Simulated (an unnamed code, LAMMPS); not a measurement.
# Glassy 69SiO2-9K2O-9ZnO-12BaO (mol %) (89 atoms): a short ab initio trajectory

How do the atoms of glassy 69SiO2-9K2O-9ZnO-12BaO (mol %) (89 atoms) move, and what local order do they keep?

Calculated with the unnamed code; Kohn-Sham DFT, revPBE, PAW (set soft_2), plane waves.

### 1. Starting point

The cell holds 89 atoms: 22 Si, 6 K, 3 Zn, 4 Ba and 54 O. Its edges and angles: a = 11.126 Å, b = 11.126 Å, c = 11.126 Å, α = 90.0°, β = 90.0°, γ = 90.0°. 89 atoms (22 Si, 6 K, 3 Zn, 4 Ba, 54 O) placed at random at 2.94 g/cm³, melted at 4000 K for 10 ps at fixed volume with the Morse and Coulomb pair potential with partial charges (Pedone, Malavasi, Menziani, Cormack and Segre, J. Phys. Chem. B 110, 11780 (2006)). Quenched from 4000 K to 300 K at 10 K/ps and fixed volume, held 10 ps at zero pressure.

Limits known from the start: The quench rate of 10 K/ps is orders of magnitude faster than experiment, which tends to freeze in extra defects. The network of bonds at the start is that of the classical potential that made the cell, and needn't be the one that DFT or experiment would give. Only the Γ point is sampled, in a cell whose shortest periodic width is 11 Å. The levels lack spin–orbit coupling, which is large for the heavy elements here.

### 2. The classical run that made the cell

A classical potential supplies the starting structure, since it reaches far longer times than DFT.

This step: classical MD, Morse and Coulomb pair potential with partial charges (Pedone, Malavasi, Menziani, Cormack and Segre, J. Phys. Chem. B 110, 11780 (2006)) (LAMMPS 22 Jul 2025 - Update 4).

Input file in.lmp:

```
# melt-quench of Si22K6Zn3Ba4O54
units metal
atom_style charge
boundary p p p
region box block 0 11.1665 0 11.1665 0 11.1665
create_box 5 box
mass 1 28.0850   # Si
mass 2 39.0983   # K
mass 3 65.3800   # Zn
mass 4 137.3270   # Ba
mass 5 15.9990   # O
create_atoms 1 random 22 888108 NULL overlap 1.5 maxtry 2000
create_atoms 2 random 6 888115 NULL overlap 1.5 maxtry 2000
create_atoms 3 random 3 888122 NULL overlap 1.5 maxtry 2000
create_atoms 4 random 4 888129 NULL overlap 1.5 maxtry 2000
create_atoms 5 random 54 888136 NULL overlap 1.5 maxtry 2000
pair_style hybrid/overlay pedone 5.5 coul/long 8.0
pair_coeff * * coul/long
pair_coeff 1 5 pedone 0.340554 2.006700 2.100000 1   # Si-O
pair_coeff 2 5 pedone 0.011612 2.062605 3.305308 5   # K-O
pair_coeff 3 5 pedone 0.001221 3.150679 2.851850 1   # Zn-O
pair_coeff 4 5 pedone 0.065011 1.547596 3.393410 5   # Ba-O
pair_coeff 5 5 pedone 0.042395 1.379316 3.618701 22   # O-O
set type 1 charge 2.4
set type 2 charge 0.6
set type 3 charge 1.2
set type 4 charge 1.2
set type 5 charge -1.2
kspace_style pppm 1.0e-4
neigh_modify delay 0 every 1 check yes
thermo_style custom step time temp pe press density
thermo_modify norm yes
timestep 0.002
thermo 100
# [... 15 lines left out ...]
fix md all nvt temp 4000 300 0.2
run 185000 post no
unfix md
thermo 1666
fix md all npt temp 300 300 0.2 iso 0 0 2
run 5000 post no
unfix md
write_dump all custom glass.dump id type xs ys zs modify sort id
```

Run with:

```
$ lmp -in in.lmp -log none -nocite
```

Numbers of over 12 decimals in the logs are rounded to 6 here.

What it wrote:

```text
LAMMPS (22 Jul 2025 - Update 4)
Created orthogonal box = (0 0 0) to (11.1665 11.1665 11.1665)
Created 22 atoms
Created 6 atoms
Created 3 atoms
Created 4 atoms
Created 54 atoms
PPPM initialization ...
  G vector (1/distance) = 0.38021251
  grid = 12 12 12
  estimated relative force accuracy = 5.9053179e-05
   Step          Time           Temp          PotEng         Press         Density
         0   0              0             -2.0745002      683254.48      2.9360274
       100   0.2            0             -14.498466     -20056.153      2.9360274
       102   0.204          0             -14.502583     -19010.507      2.9360274
Loop on 1 MPI rank(s) for 102 steps with 89 atoms
Minimization stats:
  Stopping criterion = energy tolerance
  Energy initial, next-to-last, final =
      -2.0745001931249  -14.5011615017583  -14.5025833315169
  Force two-norm initial, final = 287.58243 2.1181651
  Iterations, force evaluations = 102 132
[... 7 lines left out ...]
      1666   3.332          3923.2252     -13.942962      35655.137      2.9360274
      2499   4.998          3910.802      -14.0257        24717.422      2.9360274
      3332   6.664          4318.9401     -14.065261      2974.0076      2.9360274
      4165   8.33           3431.7434     -13.968         12066.885      2.9360274
      4998   9.996          3409.0403     -13.95372      -14219.964      2.9360274
[... 2 lines left out ...]
Loop on 1 MPI rank(s) for 5000 steps with 89 atoms
   Step          Time           Temp          PotEng         Press         Density
[... 12 lines left out ...]
Loop on 1 MPI rank(s) for 185000 steps with 89 atoms
   Step          Time           Temp          PotEng         Press         Density
[... 1 line left out ...]
    191590   383.18         296.68382     -14.633019     -5153.1018      2.9905105
    193256   386.512        305.62121     -14.641301     -3646.0259      2.9927831
    194922   389.844        281.4021      -14.628983     -8042.4049      2.9932304
    196000   392            308.90307     -14.631625     -11816.875      2.9685228
Loop on 1 MPI rank(s) for 5000 steps with 89 atoms
```

### 3. Dynamics started at 300 K

A Langevin thermostat couples each atom to a heat bath, at the price of damped dynamics. The time step is 1.0 fs.

Input file input.yaml:

```yaml
crystal:
  lattice:
    - [11.12561, 0.0, 0.0]
    - [0.0, 11.12561, 0.0]
    - [0.0, 0.0, 11.12561]
  atoms:
    - { symbol: Si, position: [0.76864, 0.17519, 0.51056] }
    - { symbol: Si, position: [0.64658, 0.94241, 0.24526] }
    - { symbol: Si, position: [0.57633, 0.61223, 0.51475] }
    - { symbol: Si, position: [0.39934, 0.39594, 0.0888] }
    - { symbol: Si, position: [0.82048, 0.33995, 0.74853] }
    - { symbol: Si, position: [0.51295, 0.04057, 0.47236] }
    - { symbol: Si, position: [0.88681, 0.81859, 0.20459] }
    - { symbol: Si, position: [0.56241, 0.842, 0.66206] }
    - { symbol: Si, position: [0.96221, 0.58623, 0.67463] }
    - { symbol: Si, position: [0.22271, 0.21004, 0.95758] }
    - { symbol: Si, position: [0.29561, 0.628, 0.44813] }
    - { symbol: Si, position: [0.22911, 0.39295, 0.30365] }
    - { symbol: Si, position: [0.14148, 0.82742, 0.30957] }
    - { symbol: Si, position: [0.26327, 0.17538, 0.49087] }
    - { symbol: Si, position: [0.73624, 0.95041, 0.84647] }
    - { symbol: Si, position: [0.39799, 0.61798, 0.92049] }
    - { symbol: Si, position: [0.32345, 0.3099, 0.71897] }
    - { symbol: Si, position: [0.52846, 0.85681, 0.99644] }
    - { symbol: Si, position: [0.95728, 0.30909, 0.98405] }
    - { symbol: Si, position: [0.23114, 0.5872, 0.71655] }
    - { symbol: Si, position: [0.97518, 0.8295, 0.78875] }
    - { symbol: Si, position: [0.55916, 0.44178, 0.74979] }
    - { symbol: K, position: [0.33913, 0.02355, 0.18568] }
    - { symbol: K, position: [0.53978, 0.18868, 0.92405] }
    - { symbol: K, position: [0.58185, 0.6038, 0.22181] }
    - { symbol: K, position: [0.83938, 0.82587, 0.50989] }
    - { symbol: K, position: [0.71872, 0.28839, 0.19036] }
    - { symbol: K, position: [0.99836, 0.14325, 0.29804] }
    - { symbol: Zn, position: [0.82064, 0.06887, 0.07457] }
    - { symbol: Zn, position: [0.03604, 0.00765, 0.54395] }
    - { symbol: Zn, position: [0.09389, 0.93325, 0.0452] }
    - { symbol: Ba, position: [0.27173, 0.96148, 0.76949] }
    - { symbol: Ba, position: [0.90284, 0.50834, 0.32775] }
    - { symbol: Ba, position: [0.74282, 0.59711, 0.9515] }
    - { symbol: Ba, position: [0.09333, 0.60458, 0.0482] }
    - { symbol: O, position: [0.90095, 0.27701, 0.84877] }
    - { symbol: O, position: [0.7696, 0.86457, 0.27933] }
    - { symbol: O, position: [0.26622, 0.65065, 0.59153] }
    - { symbol: O, position: [0.56606, 0.87326, 0.14197] }
    - { symbol: O, position: [0.80054, 0.26904, 0.40664] }
    - { symbol: O, position: [0.55918, 0.95473, 0.3614] }
    - { symbol: O, position: [0.54009, 0.39824, 0.08401] }
    - { symbol: O, position: [0.56151, 0.51704, 0.63145] }
    - { symbol: O, position: [0.12887, 0.94926, 0.3856] }
    - { symbol: O, position: [0.18866, 0.07295, 0.99335] }
    - { symbol: O, position: [0.9087, 0.70323, 0.76088] }
    - { symbol: O, position: [0.43764, 0.63114, 0.44469] }
    - { symbol: O, position: [0.11388, 0.4338, 0.23344] }
    - { symbol: O, position: [0.24995, 0.50022, 0.40428] }
    - { symbol: O, position: [0.92959, 0.93225, 0.12282] }
    - { symbol: O, position: [0.09333, 0.58411, 0.7324] }
    - { symbol: O, position: [0.68969, 0.39355, 0.79734] }
    - { symbol: O, position: [0.66398, 0.84609, 0.93228] }
    - { symbol: O, position: [0.69961, 0.06413, 0.19313] }
    - { symbol: O, position: [0.49438, 0.54126, 0.84147] }
    - { symbol: O, position: [0.18495, 0.85026, 0.16961] }
    - { symbol: O, position: [0.96669, 0.60535, 0.54404] }
    - { symbol: O, position: [0.732, 0.07092, 0.91424] }
    - { symbol: O, position: [0.91949, 0.21052, 0.08029] }
    - { symbol: O, position: [0.03775, 0.87492, 0.66565] }
    - { symbol: O, position: [0.27151, 0.22096, 0.82399] }
    - { symbol: O, position: [0.33233, 0.27367, 0.03799] }
    - { symbol: O, position: [0.34065, 0.4026, 0.22092] }
    - { symbol: O, position: [0.06959, 0.81934, 0.89596] }
    - { symbol: O, position: [0.45811, 0.72492, 0.99729] }
    - { symbol: O, position: [0.66913, 0.92472, 0.72703] }
    - { symbol: O, position: [0.87224, 0.91531, 0.831] }
    - { symbol: O, position: [0.48468, 0.79311, 0.76481] }
    - { symbol: O, position: [0.46762, 0.33089, 0.75118] }
    - { symbol: O, position: [0.29266, 0.65023, 0.8327] }
    - { symbol: O, position: [0.32687, 0.26418, 0.59018] }
    - { symbol: O, position: [0.3801, 0.10056, 0.44239] }
    - { symbol: O, position: [0.6246, 0.13078, 0.50646] }
    - { symbol: O, position: [0.4592, 0.97535, 0.95773] }
    - { symbol: O, position: [0.67709, 0.56069, 0.42321] }
    - { symbol: O, position: [0.23182, 0.73322, 0.37607] }
    - { symbol: O, position: [0.21415, 0.26455, 0.37322] }
    - { symbol: O, position: [0.78983, 0.25465, 0.63745] }
    - { symbol: O, position: [0.34766, 0.50845, 0.00806] }
    - { symbol: O, position: [0.60692, 0.73816, 0.57858] }
    - { symbol: O, position: [0.10706, 0.29443, 0.95786] }
    - { symbol: O, position: [0.99619, 0.78795, 0.29047] }
    - { symbol: O, position: [0.92567, 0.43841, 0.01496] }
    - { symbol: O, position: [0.86067, 0.69486, 0.13217] }
    - { symbol: O, position: [0.2714, 0.44355, 0.72663] }
    - { symbol: O, position: [0.8581, 0.06014, 0.5101] }
    - { symbol: O, position: [0.50025, 0.94473, 0.58035] }
    - { symbol: O, position: [0.88689, 0.47111, 0.71208] }
    - { symbol: O, position: [0.16549, 0.11286, 0.56456] }
kpoints:
  mp_grid: { grid: [1, 1, 1] }
hamiltonian:
  xc: revpbe
scf:
  occupations: { method: fermi_dirac, width: 0.05 }
output:
  forces: true
md:
  timestep: 1.0
  n_steps: 199
  ensemble: nvt_langevin
  temperature: 300
  initial_velocities: maxwell_boltzmann
  seed: 8072
```

Run with:

```
$ dft run input.yaml --threads 4 --pin off --max-ram 8192MiB --backend cpu --events-out ev --progress --plain --runs-dir out
```

What it wrote:

```text
Warning: md: disabling space-group detection — thermal motion breaks the input geometry's symmetry, so no spatial operation reduces the k-mesh or symmetrises the density; time reversal is kept, so that k and −k are solved as one point where they differ and the mesh holds both, and exact exchange and, on two spinor components, a DFT+U term hold to it where the run has them: [...]
Engine: dft, aarch64-unknown-linux-gnu
Pseudopotentials: kind: paw
Pseudopotential: Si, paw, valence charge 4, recommended cutoff 420 eV (normal), Si.paw
Pseudopotential: K, paw, valence charge 9, recommended cutoff 420 eV (normal), K.paw
Pseudopotential: Zn, paw, valence charge 12, recommended cutoff 420 eV (normal), Zn.paw
Pseudopotential: Ba, paw, valence charge 10, recommended cutoff 420 eV (normal), Ba.paw
Pseudopotential: O, paw, valence charge 6, recommended cutoff 420 eV (normal), O.paw
[... 5 lines on functional and potentials left out ...]
Crystal: 89 atoms, lattice volume = 1377.119 Å³
Basis set: ecut = 420 eV, 26961 PW (Γ), exchange–correlation on 150×150×150 points (8 copies of the dense FFT grid, shifted against one another)
Bands: 360, of which v1, the nominal top of the filled ones, is band 271 counted from 1 (270 counted from 0)
Symmetry: 1 space group operations
k-points: 1
[... 16 lines on functional and potentials left out ...]
Initial density: superposition of atomic densities (neutral atoms: chi_scale 0, normalization atom), corrected by the library's trained network
Initial wavefunctions: pseudopotential atomic-orbital guess
Functional: x = revpbe(κ = 1.245, μ = 0.219515), c = pbe(β = 0.066725)
SCF iter   1: F=—  HF=-87877.419456 eV  |F-HF|=—  |Δ(HF+E_count)|=         —  Δρ=3.45e-3  dr2=1.87e-1  ethr=1.77e-3  ⟨swp⟩=6.0  Hψ=1699  notcnv=0  defer=69
preconditioner: auto → Resta (q_TF=auto, 2.336 Å⁻¹)  ε∞=3.3  [insulator: Δε(μ)=3.199 eV  Ē_g=15.085 eV  σ=0.050 eV  W_gap=1.00  n_scr=304 (ndim 8)  ℏωp=22.9 eV  f_vac=0.153  D(μ)=0.00/eV (n_scr^D=0)  ε∞_Penn≈3.3]
SCF iter   2: F=—  HF=-87877.403516 eV  |F-HF|=—  |Δ(HF+E_count)|=   1.59e-2  Δρ=1.80e-3  dr2=3.37e-2  ethr=3.45e-5  ⟨swp⟩=2.0  Hψ=634  notcnv=0  defer=82
SCF iter   3: F=—  HF=-87877.408274 eV  |F-HF|=—  |Δ(HF+E_count)|=   4.76e-3  Δρ=7.57e-4  dr2=1.05e-2  ethr=6.21e-6  ⟨swp⟩=2.0  Hψ=493  notcnv=0  defer=82
SCF iter   4: F=—  HF=-87877.409590 eV  |F-HF|=—  |Δ(HF+E_count)|=   1.32e-3  Δρ=2.64e-4  dr2=9.71e-4  ethr=1.94e-6  ⟨swp⟩=2.0  Hψ=498  notcnv=0  defer=82
SCF iter   5: F=—  HF=-87877.409744 eV  |F-HF|=—  |Δ(HF+E_count)|=   1.54e-4  Δρ=1.18e-4  dr2=2.22e-4  ethr=1.79e-7  ⟨swp⟩=2.0  Hψ=505  notcnv=0  defer=82
SCF iter   6: F=—  HF=-87877.409969 eV  |F-HF|=—  |Δ(HF+E_count)|=   2.24e-4  Δρ=6.95e-5  dr2=5.55e-5  ethr=4.09e-8  ⟨swp⟩=2.0  Hψ=485  notcnv=0  defer=82
SCF iter   7: F=—  HF=-87877.407949 eV  |F-HF|=—  |Δ(HF+E_count)|=   2.02e-3  Δρ=1.85e-5  dr2=4.96e-6  ethr=1.02e-8  ⟨swp⟩=2.0  Hψ=629  notcnv=0  defer=82
SCF iter   8: F=—  HF=-87877.407954 eV  |F-HF|=—  |Δ(HF+E_count)|=   5.42e-6  Δρ=7.25e-6  dr2=7.63e-7  ethr=9.14e-10  ⟨swp⟩=2.0  Hψ=491  notcnv=0  defer=82
SCF iter   9: F=—  HF=-87877.407955 eV  |F-HF|=—  |Δ(HF+E_count)|=   1.00e-6  Δρ=4.73e-6  dr2=2.61e-7  ethr=1.41e-10  ⟨swp⟩=2.0  Hψ=526  notcnv=0  defer=82
SCF iter  10: F=-87877.407956 eV  HF=-87877.407955 eV  |F-HF|=2.17e-8  |Δ(HF+E_count)|=   5.57e-8  Δρ=1.12e-6  dr2=1.79e-8  ethr=1.64e-11  ⟨swp⟩=2.0  Hψ=1140  notcnv=0
SCF 1 converged in 10 iterations: F = -87877.407956 eV  dr2 = 1.79e-8
  greatest PAW one-centre occupation: 0.988 electrons in one spin orbital (limit 2), on the Zn atom at site 29 (counted from 0), in its partial waves of l = 2
md step     0: t =     0.00 fs  T =   296.6 K  F+E_penalty+E_count = -87877.40795552 eV  E_kin = 3.412464 eV  (10 SCF iters)
[... from here on, the SCF cycles and remarks between the steps are left out ...]
md step     1: t =     1.00 fs  T =   280.6 K  F+E_penalty+E_count = -87877.27770923 eV  E_kin = 3.228136 eV  (8 SCF iters)
md step     2: t =     2.00 fs  T =   278.7 K  F+E_penalty+E_count = -87877.29028651 eV  E_kin = 3.206705 eV  (8 SCF iters)
md step     3: t =     3.00 fs  T =   288.5 K  F+E_penalty+E_count = -87877.44638170 eV  E_kin = 3.319301 eV  (8 SCF iters)
md step     4: t =     4.00 fs  T =   315.5 K  F+E_penalty+E_count = -87877.72576838 eV  E_kin = 3.629742 eV  (8 SCF iters)
md step     5: t =     5.00 fs  T =   355.9 K  F+E_penalty+E_count = -87878.10214115 eV  E_kin = 4.094033 eV  (6 SCF iters)
md step     6: t =     6.00 fs  T =   390.1 K  F+E_penalty+E_count = -87878.53061188 eV  E_kin = 4.487495 eV  (6 SCF iters)
md step     7: t =     7.00 fs  T =   428.8 K  F+E_penalty+E_count = -87878.96444075 eV  E_kin = 4.933281 eV  (6 SCF iters)
md step     8: t =     8.00 fs  T =   457.0 K  F+E_penalty+E_count = -87879.36677474 eV  E_kin = 5.257363 eV  (6 SCF iters)
md step     9: t =     9.00 fs  T =   485.0 K  F+E_penalty+E_count = -87879.72631621 eV  E_kin = 5.579430 eV  (6 SCF iters)
md step    10: t =    10.00 fs  T =   520.0 K  F+E_penalty+E_count = -87880.02755301 eV  E_kin = 5.982129 eV  (8 SCF iters)
md step    11: t =    11.00 fs  T =   533.3 K  F+E_penalty+E_count = -87880.25310690 eV  E_kin = 6.135577 eV  (6 SCF iters)
md step    12: t =    12.00 fs  T =   534.1 K  F+E_penalty+E_count = -87880.39549051 eV  E_kin = 6.144073 eV  (6 SCF iters)
md step    13: t =    13.00 fs  T =   530.7 K  F+E_penalty+E_count = -87880.45326437 eV  E_kin = 6.105578 eV  (6 SCF iters)
md step    14: t =    14.00 fs  T =   530.3 K  F+E_penalty+E_count = -87880.43872509 eV  E_kin = 6.100727 eV  (6 SCF iters)
md step    15: t =    15.00 fs  T =   527.0 K  F+E_penalty+E_count = -87880.36525896 eV  E_kin = 6.063240 eV  (6 SCF iters)
md step    16: t =    16.00 fs  T =   522.8 K  F+E_penalty+E_count = -87880.24904110 eV  E_kin = 6.013935 eV  (6 SCF iters)
md step    17: t =    17.00 fs  T =   522.9 K  F+E_penalty+E_count = -87880.10925099 eV  E_kin = 6.015022 eV  (6 SCF iters)
md step    18: t =    18.00 fs  T =   512.9 K  F+E_penalty+E_count = -87879.95496929 eV  E_kin = 5.899942 eV  (6 SCF iters)
md step    19: t =    19.00 fs  T =   497.8 K  F+E_penalty+E_count = -87879.80321814 eV  E_kin = 5.726613 eV  (6 SCF iters)
md step    20: t =    20.00 fs  T =   481.0 K  F+E_penalty+E_count = -87879.66543306 eV  E_kin = 5.533232 eV  (8 SCF iters)
md step    21: t =    21.00 fs  T =   462.9 K  F+E_penalty+E_count = -87879.54775057 eV  E_kin = 5.324904 eV  (6 SCF iters)
md step    22: t =    22.00 fs  T =   442.3 K  F+E_penalty+E_count = -87879.45821680 eV  E_kin = 5.088432 eV  (6 SCF iters)
md step    23: t =    23.00 fs  T =   441.6 K  F+E_penalty+E_count = -87879.41070617 eV  E_kin = 5.080491 eV  (6 SCF iters)
[...]
md step   192: t =   192.00 fs  T =   334.5 K  F+E_penalty+E_count = -87881.96959913 eV  E_kin = 3.848567 eV  (6 SCF iters)
md step   193: t =   193.00 fs  T =   342.1 K  F+E_penalty+E_count = -87882.05744894 eV  E_kin = 3.935446 eV  (6 SCF iters)
md step   194: t =   194.00 fs  T =   342.3 K  F+E_penalty+E_count = -87882.13747872 eV  E_kin = 3.938371 eV  (6 SCF iters)
md step   195: t =   195.00 fs  T =   338.5 K  F+E_penalty+E_count = -87882.21088806 eV  E_kin = 3.894178 eV  (6 SCF iters)
md step   196: t =   196.00 fs  T =   347.2 K  F+E_penalty+E_count = -87882.27137302 eV  E_kin = 3.993686 eV  (6 SCF iters)
md step   197: t =   197.00 fs  T =   360.1 K  F+E_penalty+E_count = -87882.30892101 eV  E_kin = 4.142668 eV  (6 SCF iters)
md step   198: t =   198.00 fs  T =   357.2 K  F+E_penalty+E_count = -87882.31734972 eV  E_kin = 4.109730 eV  (6 SCF iters)
md step   199: t =   199.00 fs  T =   361.6 K  F+E_penalty+E_count = -87882.29707128 eV  E_kin = 4.159841 eV  (8 SCF iters)
SCF converged after 8 iterations
Free energy (F): -87882.297071 eV
Harris-Foulkes:  -87882.297071 eV  (|F-HF|=2.82e-8)
Internal energy: -87882.297071 eV  (E = F + TS)
E sigma→0 (E₀):  -87882.297071 eV
Fermi energy:    5.843560 eV
--- Per-component energies (eV) ---
  E_band       = -2305.436401
  E_kinetic    = 13182.712792
  E_local      = -39954.926500  (includes V_loc(G=0)·N_el)
  E_nonlocal   = 5227.335165
  E_hartree    = 15314.627217
  E_xc         = -7161.854764
  E_vxc        = -7866.227786  (∫ρ·V_xc dr)
  E_paw        = -51095.632745  (= ΣΔE_a)
  E_vpaw       = -3523.718493  (= ΣTr[D̂ρ^β])
  E_aug_tail   = 0.133654  (compensation charges beyond the density's cutoff)
  E_ewald      = -23392.911190
  E_core_change = -1.780700  (= ΣΔE_core)
  E_smearing   = -0.000000  (= −TS)
  E_closure    = 0.000000  (closes the sum)
  Σ components = -87882.297071   (vs F -87882.297071, Δ=0.00e0)
--- Forces (eV/Å), atoms counted from 1 ---
  atom   1  Si     0.13682229    -1.21857619     0.17429419
  atom   2  Si    -1.10688321    -0.52795327     1.20000576
  atom   3  Si    -1.07635720     0.58558516    -0.78969093
  atom   4  Si    -1.29095969    -0.14890419     1.15738819
  atom   5  Si     2.26626936     1.09187263     0.77960751
  atom   6  Si    -0.89635618    -0.95225815    -1.42792411
  atom   7  Si     1.33480393    -0.14451257    -0.01368206
  atom   8  Si     0.66098361    -0.44299544     0.58981317
  atom   9  Si     0.43179798    -0.94782673    -0.40993957
  atom  10  Si     0.70520734     0.29896674    -0.49545228
  atom  11  Si    -0.12271291    -0.92262595    -0.34426302
  atom  12  Si    -0.15971706     0.25513601     0.78069998
  atom  13  Si    -0.80238902    -0.51656050     0.00870373
  atom  14  Si    -1.01157374     0.14695635    -0.13367670
[...]
atom  88  O     -0.60060839    -1.05335940     0.64853307
  atom  89  O      0.23596186     1.44021250    -0.48104061
  max |Σ_I F_I| component: 1.23e-4 eV/Å
--- MD trajectory: 199 steps, t = 0.0 → 199.0 fs ---
  final state: T = 361.6 K   F+E_penalty+E_count = -87882.29707128 eV   E_kin = 4.159841 eV
```

Run time: 25 min. Hardware: 4 threads of Arm Neoverse V2, shared host; peak memory 1.9 GiB; 1.6 h of CPU time.

In the SCF lines HF is the Harris–Foulkes energy and dr2 the Hartree energy of the density residual, in eV; the loop may stop once dr2 is under the threshold and the program's other checks hold. Hψ counts applications of the Hamiltonian.

The program notes that it switched symmetry off.

Rows from the run:

```csv
time (fs),T (K),potential (meV/atom)
0.0,297,0.0
13.0,531,-34.2
27.0,433,-22.9
40.0,395,-27.6
53.0,455,-33.6
66.0,422,-32.1
80.0,370,-34.7
93.0,396,-45.5
106.0,392,-45.9
119.0,375,-45.6
133.0,338,-42.8
146.0,355,-46.7
159.0,344,-48.4
172.0,351,-49.4
186.0,312,-46.6
199.0,362,-54.9
```

Mean square displacement from the first frame to the last: Si 0.063 Å², K 0.15 Å², Zn 0.066 Å², Ba 0.14 Å², O 0.13 Å².

(Continued in part 2 of 3.)

[Logs are printed without paths, hosts, clocks, repeated set-up lines and the standing remarks that a program may print on its own settings, such as how far it seeks lower states.]

[Hosts, paths, dates, database ids (printed as entryN), source tags and the programs' standing remarks are cut or masked in the printed files.]
